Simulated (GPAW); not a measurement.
Two runs on CsPbBr3 (Pm-3m).

The structure is cubic, space group Pm-3m (No. 221). The conventional cell has a = 5.949 Å, b = 5.949 Å, c = 5.949 Å, α = 90.00°, β = 90.00°, γ = 90.00°. Cs has 12 Br at 4.21 Å nearest. Pb has 6 Br at 2.97 Å nearest. Br has 2 Pb at 2.97 Å and 4 Cs at 4.21 Å nearest. Farther neighbours and most contacts between anions are not listed.

```
Cs Pb Br
1.0
     5.94863    0.00000    0.00000
     0.00000    5.94863    0.00000
     0.00000    0.00000    5.94863
Cs Pb Br
1 1 3
Direct
  0.00000 0.00000 0.00000
  0.50000 0.50000 0.50000
  0.50000 0.50000 0.00000
  0.50000 0.00000 0.50000
  0.00000 0.50000 0.50000
```

The cell and positions are those that the Materials Project relaxed with its own functionals (PBE, PBE+U or r2SCAN), kept fixed. Spin-orbit coupling is left out unless a run names it.

The first (GPAW, G0W0 on LDA, PAW, 4×4×4 mesh, 342 bands, screening to 80 eV, Godby-Needs plasmon pole) moved the gap on the mesh from 1.48 eV to 2.37 eV.

What gap does the second give (GPAW, G0W0 on LDA, PAW, 4×4×4 mesh, 342 bands, screening to 80 eV, multipole)?

2.37 eV, that is −0.003 eV from the first. These two treatments agree here; that need not hold for other pole counts or grids.

These stock PAW sets were not made for GW; the filled d or f shell of Br lies in the frozen core, which bears on start and correction.

In the G0W0 run levels were corrected at 2 k points alone, so a gap called «on the mesh» is the least over those, and an edge elsewhere would be missed.

Wall times in the study that this comes from, which may hold more runs than are used here (GPAW, LDA, CsPbBr3, 5 atoms, k-mesh 4×4×4, cutoff 450 eV), all on 8 MPI ranks of Intel Xeon Platinum 8488C (Sapphire Rapids), shared host:

| run | bands | screening cutoff | frequencies | wall time |
| --- | --- | --- | --- | --- |
| states at fixed density | 352 | – | – | 1.9 min |
| G0W0 | 342 | 80 eV | plasmon pole | 3.3 min |
| G0W0 | 342 | 80 eV | – | 7.1 min |

Each time is that of one step. Some steps read the files of earlier runs, which need not all be listed here.

[Paths, hosts, dates, memory and timing lines, banners, echoed tables and standing remarks are left out of the program output.]

[Logs are printed without paths, hosts, clocks, repeated set-up lines and the standing remarks that a program may print on its own settings, such as how far it seeks lower states.]

[Runs of the session that timed out or met a known fault of the program may be left out.]

[Hosts, paths, dates, database ids (printed as entryN), source tags and the programs' standing remarks are cut or masked in the printed files.]
